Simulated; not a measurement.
# Is InP topological?

Aim: the topological invariants of the filled bands of InP with spin–orbit coupling.

Calculated with an electronic-structure code; PBE, plane waves, spinors with spin–orbit coupling.

The database entry behind the starting cell differs from later determinations by our own check (0.1 to 0.3 % short, probably kX units), so it need not match the best structure at ambient conditions.

### 1. The structure

The structure is cubic, space group F-43m (No. 216). The conventional cell has a = 5.861 Å, b = 5.861 Å, c = 5.861 Å, α = 90.00°, β = 90.00°, γ = 90.00°. Nearest to In lie 4 P at 2.54 Å. Nearest to P lie 4 In at 2.54 Å. Farther neighbours are not listed.

The cell is taken from the Crystallography Open Database. 

### 2. Self-consistent run, the program

Spin–orbit coupling can change the order of the bands, so the run uses two-component states.

File input.yaml:

```yaml
crystal:
  lattice:
    - [0.0, 2.9305, 2.9305]
    - [2.9305, 0.0, 2.9305]
    - [2.9305, 2.9305, 0.0]
  atoms:
    - { symbol: In, position: [0.0, 0.0, 0.0] }
    - { symbol: P, position: [0.25, 0.25, 0.25] }
kpoints:
  mp_grid: { grid: [6, 6, 6] }
  band_path:
    path:
      - [0.0, 0.0, 0.0]
      - [-0.5, -0.5, 0.0]
      - [-0.375, -0.375, 0.25]
      - [-0.375, 0.0, 0.375]
      - [0.0, 0.0, 0.0]
      - [0.0, 0.0, 0.5]
    npoints: 15
scf:
  occupations: { method: fermi_dirac, width: 0.05 }
  n_extra_bands: 10
  max_iter: 120
hamiltonian:
  xc: pbe
magnetization:
  noncollinear: true
  spin_orbit: true
output:
  write_bands: true
  eigenvalues: true
checkpoint:
  write: ck
```

On the command line:

```sh
$ dft run input.yaml --threads 2 --pin off --max-ram 5120MiB --backend cpu --events-out ev --progress --plain --runs-dir out
```

Numbers of over 12 decimals in the logs are rounded to 6 here.

Log:

```text
scf.n_extra_bands = 10 over 18 filled bands (N_el = 18.0): the run solves 28 bands
Engine: dft, x86_64-unknown-linux-gnu
Pseudopotentials: kind: paw_fr
Pseudopotential: In, paw_fr, valence charge 13, recommended cutoff 420 eV (normal), In.paw#standard-fr
Pseudopotential: P, paw_fr, valence charge 5, recommended cutoff 420 eV (normal), P.paw#standard-fr
Functional definition: PBE
[...]
k-point 0: bands = [... 14 lower, 7.0312, 7.0312, 7.0312, 7.0312, 7.7166, 7.7166, 10.7750, 10.7750, ... 6 higher]
  k-point 1: bands = [... 14 lower, 6.6508, 6.6508, 6.7287, 6.7418, 8.8011, 8.8011, 11.2820, 11.2820, ... 6 higher]
  k-point 2: bands = [... 14 lower, 6.1669, 6.1669, 6.2673, 6.2787, 8.6564, 8.6564, 11.7512, 11.7512, ... 6 higher]
  k-point 15: bands = [... 14 lower, 4.1007, 4.1909, 4.2413, 4.2761, 10.2465, 10.3099, 10.6196, 10.6315, ... 6 higher]
[key lines of the parts left out:]
SCF converged after 7 iterations
Magnetization: |M| = 0.0000 μB,  M = (+0.0000, +0.0000, +0.0000) μB
Free energy (F): -6355.896798 eV
Fermi energy:    7.393204 eV
```

The job ended after 9.3 s (2 threads of Intel Xeon Platinum 8259CL at 2.50GHz (Skylake/Cascade Lake), shared host; peak memory 0.48 GiB; 13 s of CPU time).

This step gave:

```yaml
fermi_energy: 7.393 eV
gap_the_smaller_of_mesh_and_path: 0.685 eV
```

The run, held to time reversal, converged; its Fermi energy lies at 7.39 eV on this program's zero.

### 3. Topological invariants

The run restarts from the converged density, follows the filled states over planes of the zone, and reads parities where the symmetry of the state allows it.

input.yaml, the sections that differ from step 2:

```yaml
kpoints:
  mp_grid: { grid: [6, 6, 6] }
checkpoint:
  read: ck
output:
  topological_invariants: true
# crystal, scf, hamiltonian, magnetization: as in step 2
```

Log:

```text
[...]
Crystal: 2 atoms, lattice volume = 50.333 Å³
Basis set: ecut = 420 eV, 941 PW (Γ)
Bands: 28, of which v1, the nominal top of the filled ones, is band 18 counted from 1 (17 counted from 0)
Symmetry: 24 space group operations + 24 with time reversal
[...]
k-points: 16 of 216 (time reversal used)
[...]
Z2 = 0;(000)
  bands 18 and 19 are separated throughout the zone, as estimated from the states at the SCF's k-points
  smallest direct gap kept (no minimum is searched for): 0.6854 eV, known to 1.0e-4 eV, at k = (0.0000, 0.0000, 0.0000) in reciprocal vectors
  plane       ν
  k1 = 0      0
  k1 = 1/2    0
  k2 = 0      0
  k2 = 1/2    0
  k3 = 0      0
  k3 = 1/2    0
[key lines of the parts left out:]
Converged-ψ floor refinement (derivative, response, wavefunction or occupation consumer): ⟨swp⟩=7.8  Hψ=3490  notcnv=0
SCF converged after 3 iterations
Magnetization: |M| = 0.0000 μB,  M = (+0.0000, +0.0000, +0.0000) μB
Free energy (F): -6355.896798 eV
Fermi energy:    7.393235 eV
```

Wall time 23 s (2 threads); peak memory 0.52 GiB.

Planes of the zone:

| normal | place | result |
| --- | --- | --- |
| b1 | centre | ν = 0 |
| b1 | face | ν = 0 |
| b2 | centre | ν = 0 |
| b2 | face | ν = 0 |
| b3 | centre | ν = 0 |
| b3 | face | ν = 0 |

These indices vanish; phases protected by mirrors or rotations are not tested by them.

### 4. Results

```
direct gap between filled and empty bands : open
Z₂ indices                                : 0;(000)
```

These indices vanish; phases protected by mirrors or rotations are not tested by them.

[Logs and program files are shortened in this print: banners, set-up blocks, solver, clock and traceback lines can be left out without a mark of their own.]

[Logs are printed without paths, hosts, clocks, repeated set-up lines and the standing remarks that a program may print on its own settings, such as how far it seeks lower states.]

[Hosts, paths, dates, database ids (printed as entryN), source tags and the programs' standing remarks are cut or masked in the printed files.]

[Where a cell is said to come from a database of computed structures, the database is the Materials Project.]

[Lattice constants of own cells that a recipe calls measured were typed without a cited source.]
